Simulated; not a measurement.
**SiC (F-43m):N_i (void), thermodynamic levels from a 54-atom cell**

Charge states of N_i (void) in SiC (F-43m), set against the band edges. Model: a cell of 54 host atoms with 1 N put in.

Program: an electronic-structure code. Level of theory: place-levels on r2SCAN runs: charge-transition levels and formation energies with image-charge correction and potential alignment at the atomic sites; PAW set soft_1. Results are calculated unless marked as measured.

**Measured values to reproduce.**

“Insight into the structural, elastic and electronic properties of a new orthorhombic 6O-SiC polytype” (2020, pmc:7200658) quotes from earlier work for SiC, cubic 3C zincblende (literature value): band gap (indirect gap) 2.4 eV [literature value; measurement temperature and method not stated].

## Step 1: Starting point

The cell holds 55 atoms: 27 Si, 27 C and 1 N. Cell: a = 9.242 Å, b = 9.242 Å, c = 9.242 Å, α = 60.0°, β = 60.0°, γ = 60.0°. It derives from SiC (space group F-43m). Nearest the centre at fractional (0.250, 0.250, 0.917): N55 at 0.00 Å, Si25 at 1.89 Å, Si7 at 1.89 Å, Si19 at 1.89 Å, Si29 at 1.89 Å, C20 at 2.18 Å, C8 at 2.18 Å, C2 at 2.18 Å.

The host's dielectric constants go in as inputs: 7.06 for the electrons alone, 10.43 with the ions, computed on the host (DFPT, PBEsol, on the r2SCAN cell), and a cell off the functional's own equilibrium shifts the ionic part.

The cell's shortest repeat is 9.2 Å.

## Step 2: Charge states

Levels follow from differences of total energies between charge states, each relaxed by itself.

Random displacements of about 0.05 Å break the site symmetry at the start, so that the relaxation can reach a distorted minimum if there is one. Forces are taken on a 2×2×2 shifted mesh. The cell holds 1 electron more than the neutral one, with a uniform background that keeps it neutral on the whole.

The sampling was tested on the host first: at the k-points planned (1x1x1 shifted 0.25 0.25 0.25) its energy lies 0.119 eV an atom from the dense-mesh value, so the final energies take a denser sampling.

One of the inputs; charge, spin and start change from state to state.

The input, qm1.relax/input.yaml:

```yaml
crystal:
  lattice:
    - [0.0, 6.53488873, 6.53488873]
    - [6.53488873, 0.0, 6.53488873]
    - [6.53488873, 6.53488873, 0.0]
  atoms:
    - { symbol: Si, position: [0.0, 0.0, 0.0] }
    - { symbol: C, position: [0.08333333, 0.08333333, 0.08333333] }
    - { symbol: Si, position: [0.0, 0.0, 0.33333333] }
    - { symbol: C, position: [0.08333333, 0.08333333, 0.41666667] }
    - { symbol: Si, position: [0.0, 0.0, 0.66666667] }
    - { symbol: C, position: [0.08333333, 0.08333333, 0.75] }
    - { symbol: Si, position: [0.0, 0.33333333, 0.0] }
    - { symbol: C, position: [0.08333333, 0.41666667, 0.08333333] }
    - { symbol: Si, position: [0.0, 0.33333333, 0.33333333] }
    - { symbol: C, position: [0.08333333, 0.41666667, 0.41666667] }
    - { symbol: Si, position: [0.0, 0.33333333, 0.66666667] }
    - { symbol: C, position: [0.08333333, 0.41666667, 0.75] }
    - { symbol: Si, position: [0.0, 0.66666667, 0.0] }
    - { symbol: C, position: [0.08333333, 0.75, 0.08333333] }
    - { symbol: Si, position: [0.0, 0.66666667, 0.33333333] }
    - { symbol: C, position: [0.08333333, 0.75, 0.41666667] }
    - { symbol: Si, position: [0.0, 0.66666667, 0.66666667] }
    - { symbol: C, position: [0.08333333, 0.75, 0.75] }
    - { symbol: Si, position: [0.33333333, 0.0, 0.0] }
    - { symbol: C, position: [0.41666667, 0.08333333, 0.08333333] }
    - { symbol: Si, position: [0.33333333, 0.0, 0.33333333] }
    - { symbol: C, position: [0.41666667, 0.08333333, 0.41666667] }
    - { symbol: Si, position: [0.33333333, 0.0, 0.66666667] }
    - { symbol: C, position: [0.41666667, 0.08333333, 0.75] }
    - { symbol: Si, position: [0.33333333, 0.33333333, 0.0] }
    - { symbol: C, position: [0.41666667, 0.41666667, 0.08333333] }
    - { symbol: Si, position: [0.33333333, 0.33333333, 0.33333333] }
    - { symbol: C, position: [0.41666667, 0.41666667, 0.41666667] }
    - { symbol: Si, position: [0.33333333, 0.33333333, 0.66666667] }
    - { symbol: C, position: [0.41666667, 0.41666667, 0.75] }
    - { symbol: Si, position: [0.33333333, 0.66666667, 0.0] }
    - { symbol: C, position: [0.41666667, 0.75, 0.08333333] }
    - { symbol: Si, position: [0.33333333, 0.66666667, 0.33333333] }
    - { symbol: C, position: [0.41666667, 0.75, 0.41666667] }
    - { symbol: Si, position: [0.33333333, 0.66666667, 0.66666667] }
    - { symbol: C, position: [0.41666667, 0.75, 0.75] }
    - { symbol: Si, position: [0.66666667, 0.0, 0.0] }
    - { symbol: C, position: [0.75, 0.08333333, 0.08333333] }
    - { symbol: Si, position: [0.66666667, 0.0, 0.33333333] }
    - { symbol: C, position: [0.75, 0.08333333, 0.41666667] }
    - { symbol: Si, position: [0.66666667, 0.0, 0.66666667] }
    - { symbol: C, position: [0.75, 0.08333333, 0.75] }
    - { symbol: Si, position: [0.66666667, 0.33333333, 0.0] }
    - { symbol: C, position: [0.75, 0.41666667, 0.08333333] }
    - { symbol: Si, position: [0.66666667, 0.33333333, 0.33333333] }
    - { symbol: C, position: [0.75, 0.41666667, 0.41666667] }
    - { symbol: Si, position: [0.66666667, 0.33333333, 0.66666667] }
    - { symbol: C, position: [0.75, 0.41666667, 0.75] }
    - { symbol: Si, position: [0.66666667, 0.66666667, 0.0] }
    - { symbol: C, position: [0.75, 0.75, 0.08333333] }
    - { symbol: Si, position: [0.66666667, 0.66666667, 0.33333333] }
    - { symbol: C, position: [0.75, 0.75, 0.41666667] }
    - { symbol: Si, position: [0.66666667, 0.66666667, 0.66666667] }
    - { symbol: C, position: [0.75, 0.75, 0.75] }
    - { symbol: "N", position: [0.25, 0.25, 0.916667] }
  host:
    repeats: [3, 3, 3]
    atoms:
      - { symbol: Si, position: [0.0, 0.0, 0.0] }
      - { symbol: C, position: [0.25, 0.25, 0.25] }
total_charge: -1
basis:
  ecutwfc: 500
  xc_grid: 2
hamiltonian:
  xc: r2scan
  pseudopotentials: { kind: paw, paw: { folder: soft_1 } }
kpoints:
  mp_grid: { grid: [2, 2, 2], shift: [0.5, 0.5, 0.5] }
scf:
  occupations: { method: fixed }
  max_iter: 60
output:
  forces: true
  charged_corrections:
    epsilon: 7.06
    static_epsilon: 10.43
    defect_position: [0.25, 0.25, 0.916667]
relax:
  f_tol: 0.02
  max_steps: 80
  random_displacement: { amplitude: 0.05, seed: 702 }
checkpoint:
  write: "../qm1.relax.run"
  compress: false
  write_wavefunctions: true
  write_every: 100000
```

Launch:

```
$ dft run input.yaml --threads 4 --pin off --max-ram 7536MiB --backend cpu --events-out ev --progress --plain --runs-dir out
```

The run of this state that the levels use, under r2SCAN:

The input, qm1.point/input.yaml:

```yaml
crystal:
  checkpoint: "../qm1.relax.run"
  host: checkpoint
total_charge: -1
basis:
  ecutwfc: 500
  xc_grid: 2
hamiltonian:
  xc: r2scan
  pseudopotentials: { kind: paw, paw: { folder: soft_1 } }
kpoints:
  mp_grid: { grid: [2, 2, 2], shift: [0.5, 0.5, 0.5] }
scf:
  occupations: { method: fixed }
  max_iter: 60
output:
  forces: true
  eigenvalues: true
  charged_corrections:
    epsilon: 7.06
    static_epsilon: 10.43
    defect_position: [0.25, 0.25, 0.916667]
  eigenstates: { localisation: true }
  populations: true
  band_densities: [{ bands: [v1, v1] }, { bands: [c1, c1] }]
  write_density: true
  write_potential: true
  volumetric_format: npy
checkpoint:
  read: "../qm1.relax.run"
  write: "../qm1.point.run"
  compress: false
  write_wavefunctions: false
  write_every: 100000
```

Relaxations under r2SCAN at a 2×2×2 shifted mesh; times on 4 threads of Arm Neoverse V1, shared host:

```
charge  moment (μB)  occupations    outcome  steps  largest displacement against the far atoms (Å)     time
    −1            0        fixed  converged     22                                            1.34  8.5 min
     0            1        fixed  converged     13                                            0.11   11 min
    +1            0        fixed  converged     18                                            1.48  6.8 min
    −1            2        fixed  converged     15                                            0.20   13 min
    +1            2        fixed  converged     16                                            1.41   14 min
```

Single points under r2SCAN at a 2×2×2 shifted mesh; times on 4 threads of Arm Neoverse V1, shared host:

```
charge  moment (μB)  occupations    outcome  time
    −1            0        fixed  converged  26 s
     0            1        fixed  converged  54 s
    +1            0        fixed  converged  26 s
    −1            2        fixed  converged  56 s
    +1            2        fixed  converged  62 s
```

Distances (Å) from N55 to the nearest atoms after relaxation with r2SCAN:

```
charge  moment (μB)       1.       2.       3.       4.       5.      6.
    −1            0   C 1.42  Si 1.61  Si 1.77   C 2.41  Si 2.45  C 2.58
    −1            2  Si 1.83  Si 1.84  Si 1.84  Si 1.85   C 2.25  C 2.25
     0            1  Si 1.84  Si 1.88  Si 1.88  Si 1.91   C 2.25  C 2.25
    +1            0   C 1.32  Si 1.74  Si 1.74  Si 2.60  Si 2.61  C 2.69
    +1            2   C 1.32  Si 1.75  Si 1.75  Si 2.63  Si 2.63  C 2.66
```

## Step 3: place-levels, r2SCAN

A charged cell interacts with its images and the background, and its potential has another zero than the host's. place-levels removes the first by a point-charge model, screened by the static dielectric constant since the ions have relaxed around the charge, and the second by comparing potentials at atoms far from the defect.

The host is a run of the defect-free crystal in the same cutoffs, grids and k-points, so that basis and sampling errors cancel in part in the differences. The host is run in a cell of 2 atoms on a matching mesh. Its band edges are searched through the zone by a band path, so the gap is smaller than, or equal to, that on the mesh. Chemical potentials are energies per atom of N (N2 molecule), run with the same functional and cutoff.

The input, levels.point.yaml:

```yaml
host:
  run: host.point.run
states: [qm1.point.run, q0_M1.point.run, qp1.point.run, qm1_M2.point.run, qp1_M2.point.run]
geometry_from:
  qm1.point.run: qm1.relax.run
  q0_M1.point.run: q0_M1.relax.run
  qp1.point.run: qp1.relax.run
  qm1_M2.point.run: qm1_M2.relax.run
  qp1_M2.point.run: qp1_M2.relax.run
  host.point.run: host.relax.run
chemical_potentials:
  "N":
    energy: -384.814403
    dataset: "<sha256 of the dataset>"
epsilon: 7.06
static_epsilon: 10.43
vertical:
  - { from: qm1.point.run, to: qm1.point_neutral.run }
  - { from: qp1.point.run, to: qp1.point_neutral.run }
  - { from: qm1_M2.point.run, to: qm1_M2.point_neutral.run }
  - { from: qp1_M2.point.run, to: qp1_M2.point_neutral.run }
```

Launch:

```
$ dft place-levels levels.point.yaml -- --threads 4 --pin off --max-ram 7536MiB
```

Numbers of over 12 decimals in the logs are rounded to 6 here.

The program printed:

```text
[... repeated set-up lines and file paths are left out, and long positions are rounded to six places ...]
(+1/0) 4.087 eV above the valence edge, in the conduction band; not on the lower envelope
(0/-1) 0.901 eV beneath the valence edge, in the valence band; not on the lower envelope
(+1/-1) 1.593 eV above the valence edge, 0.117 eV under the conduction edge: charges between them are lowest nowhere
formation energy of charge +1: +3.849 eV with the Fermi level at the valence edge
formation energy of charge 0: +7.936 eV with the Fermi level at the valence edge
formation energy of charge -1: +7.036 eV with the Fermi level at the valence edge
vertical -1 to 0: no energy, since no alignment is typed
  the change from vertical[0].from (qm1.point.run) to vertical[0].to (qm1.point_neutral.run): by its potential at epsilon 7.06 it stands at 0.130 0.390 0.766, with an rms radius of about 1.6 Å (1.3 0.9 0.0 Å across the planes of the cell's vectors); [...]
vertical +1 to 0: no energy, since no alignment is typed
  the change from vertical[1].from (qp1.point.run) to vertical[1].to (qp1.point_neutral.run): by its potential at epsilon 7.06 it stands at 0.427 0.050 0.720, with an rms radius of about 1.2 Å (0.7 0.7 0.7 Å across the planes of the cell's vectors); [...]
vertical -1 to 0: no energy, since no alignment is typed
  the change from vertical[2].from (qm1_M2.point.run) to vertical[2].to (qm1_M2.point_neutral.run): by its spins about the atoms it stands at 0.248 0.248 0.925, with an rms radius of about 2.7 Å (1.5 1.5 1.5 Å across the planes of the cell's vectors); [...]
vertical +1 to 0: no energy, since no alignment is typed
[...]
charge +1: states[4] (qp1_M2.point.run) stands 0.028 eV higher, with a moment of 2.00 μB against 0.00
  charge -1: states[3] (qm1_M2.point.run) stands 1.685 eV higher, with a moment of 2.00 μB against 0.00
  of states[2] (qp1.point.run): how wide its charge is, is not read beside other atoms or cores, and a band state would take no correction. [...]
  of states[1] (q0_M1.point.run): its alignment with the host at atomic sites is doubtful: the mean over the far sites moves by +0.0708 eV from their farther parts to their nearer, more than 0.05 eV. [...]
  of states[0] (qm1.point.run): how wide its charge is, is not read beside other atoms or cores, and a band state would take no correction. [...]
  of states[4] (qp1_M2.point.run): how wide its charge is, is not read beside other atoms or cores, and a band state would take no correction. [...]
  of states[3] (qm1_M2.point.run): it parts from the run at its places by a charge that spreads by about 1.5 Å along one vector (1.3 Å or more is wide), by the spins about the atoms, where the cell does not tell a trapped carrier from a band state. [...]
  of vertical[0].from (qm1.point.run): its displacements don't fall off away from the defect: farther atoms stand 0.019 Å off the host's places. [...]
  of vertical[0].to (qm1.point_neutral.run): its displacements don't fall off away from the defect: farther atoms stand 0.019 Å off the host's places. [...]
  of vertical[1].from (qp1.point.run): its displacements don't fall off away from the defect: farther atoms stand 0.021 Å off the host's places. [...]
  of vertical[1].to (qp1.point_neutral.run): its displacements don't fall off away from the defect: farther atoms stand 0.021 Å off the host's places. [...]
  of vertical[2].from (qm1_M2.point.run): stability_check_not_made; [...]
  of vertical[2].to (qm1_M2.point_neutral.run): stability_check_not_made
  of vertical[3].from (qp1_M2.point.run): stability_check_not_made
  of vertical[3].to (qp1_M2.point_neutral.run): stability_check_not_made
```

Wall time 0.6 s (4 threads of Arm Neoverse V1, shared host).

Levels between the charges placed, in eV above the valence top:

```
        gap (eV)  (+1/0)  (0/−1)
r2SCAN      1.71    4.09   -0.90
```

Corrections by state:

```
charge  moment (μB)  image terms and alignment (eV)  band filling (eV)  ε used  over the lowest of its charge, as the program ranks them, band filling apart (eV)
    +1          0.0                           0.335                  -   10.43                                                                              0.000
     0          1.0                           0.000                  -       -                                                                              0.000
    −1          0.0                           0.535                  -   10.43                                                                              0.000
    +1          2.0                           0.356                  -   10.43                                                                              0.028
    −1          2.0                           0.061                  -   10.43                                                                              1.685
```

The charged structures listed were also run neutral, and place-levels reads from each pair, by the potential or the spins, how wide the charge is by which they differ; that can be the carrier of either run.

```
charge  rms radius (Å)  spread where it is widest against the cell (Å)  wide from (Å)  reading
    +1             1.2                                            0.74           1.31   narrow
    −1             1.6                                            1.28           1.31   narrow
```

The neutral runs of these pairs need not share the spin of the lowest neutral state, and very wide values only mean spread over the cell.

From the program's caveats on the states, each cut to its opening words:

- charge +1, −1, +1 (2 μB): how wide its charge is, is not read beside other atoms or cores, and a band state would take no correction
- charge +1: the far atoms show a dipole or second moment of the defect's charge, for which the correction takes or leaves out 0.127 eV: further moments aren't read, and [...]
- charge +1: its displacements don't fall off away from the defect: farther atoms stand 0.021 Å off the host's places
- charge 0 (1 μB): its alignment with the host at atomic sites is doubtful: the mean over the far sites moves by +0.0708 eV from their farther parts to their nearer, more than [...]
- charge 0 (1 μB), +1 (2 μB), −1 (2 μB): flagged: stability check not made
- charge −1: the far atoms show a dipole or second moment of the defect's charge, for which the correction takes or leaves out 0.447 eV: further moments aren't read, and [...]
- charge −1: its displacements don't fall off away from the defect: farther atoms stand 0.019 Å off the host's places
- charge −1 (2 μB): it parts from the run at its places by a charge that spreads by about 1.5 Å along one vector (1.3 Å or more is wide), by the spins about the atoms, where the [...]
- charge −1 (2 μB): its alignment with the host at atomic sites is doubtful: the mean over the far sites moves by +0.0997 eV from their farther parts to their nearer, more than [...]

Chemical potentials of the elements' reference phases, run alike. Formation energies (elemental references), with the Fermi level at the valence top and at the conduction bottom (gap 1.71 eV):

```
charge  at valence top (eV)  at conduction bottom (eV)  correction included (eV)
    +1                 3.85                       5.56                      0.34
     0                 7.94                       7.94                      0.00
    −1                 7.04                       5.33                      0.54
```

Fermi level (eV), lowest formation energy (eV) and a bar from the least value:
```
     0.00       3.85 
     0.16       4.00 ###
     0.31       4.16 ######
     0.47       4.31 #########
     0.62       4.47 ############
     0.78       4.63 ###############
     0.93       4.78 ##################
     1.09       4.94 #####################
     1.24       5.09 ########################
     1.40       5.25 ###########################
     1.55       5.40 ##############################
     1.71       5.33 ############################
```

## Step 4: Summary of results

```
gap of the host                                                             : 1.71 eV (r2SCAN)
level (plus 1/0)                                                            : 4.09 eV above the valence top, past the conduction bottom, not a change between lowest states
level (0/minus 1)                                                           : 0.90 eV below the valence top, not a change between lowest states
level (plus 1/minus 1)                                                      : 1.59 eV above the valence top
lowest of the charges placed, just above the valence top (0.02 eV)          : +1
lowest of the charges placed, just below the conduction bottom (0.02 eV)    : −1
lowest formation energy at mid-gap of the charges run, elemental references : 4.70 eV
standing of these levels                                                    : doubtful, see below
```

**Reading.** Of the charges placed (−1, 0 and +1), the lowest changes at 1.59 eV (+1/−1) above the valence top, in a gap of 1.71 eV. A neutral run at a charged structure lies 2.85 eV below the neutral state placed. Unless it holds a band carrier, charge 0 isn't at its lowest here, and with that energy the steps would read (+1/0) 1.24 eV and (0/−1) 1.95 eV, which can change which charges are lowest. (+1/−1) passes over charge 0, which lies 2.49 eV above the two there; a lower structure or spin state of it, if missed, would change that. Charges above +1 and below −1 were not placed, so these runs say nothing of levels that involve them. States placed: +1 at 0 μB and 2 μB; 0 at 1 μB; −1 at 0 μB and 2 μB. Other spin states or structures, where not listed, weren't placed. At charge −1 and +1 the atom put in ends up to 1.5 Å from its starting place, so the name tells the start alone and the levels can join different sites. N is taken at its element; compounds, which aren't counted here, bound the chemical potentials and would shift these formation energies. The program doubts the alignment of potentials for at least one state, a sign that the cell is small. Keep in mind: r2SCAN makes the gap too small and tends to spread out bound carriers; where a gas molecule sets a chemical potential or the host's formation energy, its binding is uncorrected.

Comparison with the measured values:

| quantity | measured | r2SCAN |
| --- | --- | --- |
| band gap (least gap of the host) (eV) | 2.4 | 1.71 (-0.69 eV) |

Measured values from pmc:7200658 (2020).

Verdict: The band gap is off by -0.69 eV: a clear miss. Local and semilocal functionals usually give gaps below the measured ones. Zero-point and thermal motion shift the measured gap.

[Logs are printed without paths, hosts, clocks, repeated set-up lines and the standing remarks that a program may print on its own settings, such as how far it seeks lower states.]

[Hosts, paths, dates, database ids (printed as entryN), source tags and the programs' standing remarks are cut or masked in the printed files.]

[Where a table of states has a column of steps, it counts the stored structures, which are thinned; the runs took as many ionic steps or more.]

[A defect's name tells the site on which it was built; relaxed atoms can leave that site.]

[For some hosts the program warned that the k-mesh of the response run may be too coarse for force constants and the static dielectric constant; such warnings are not shown here.]
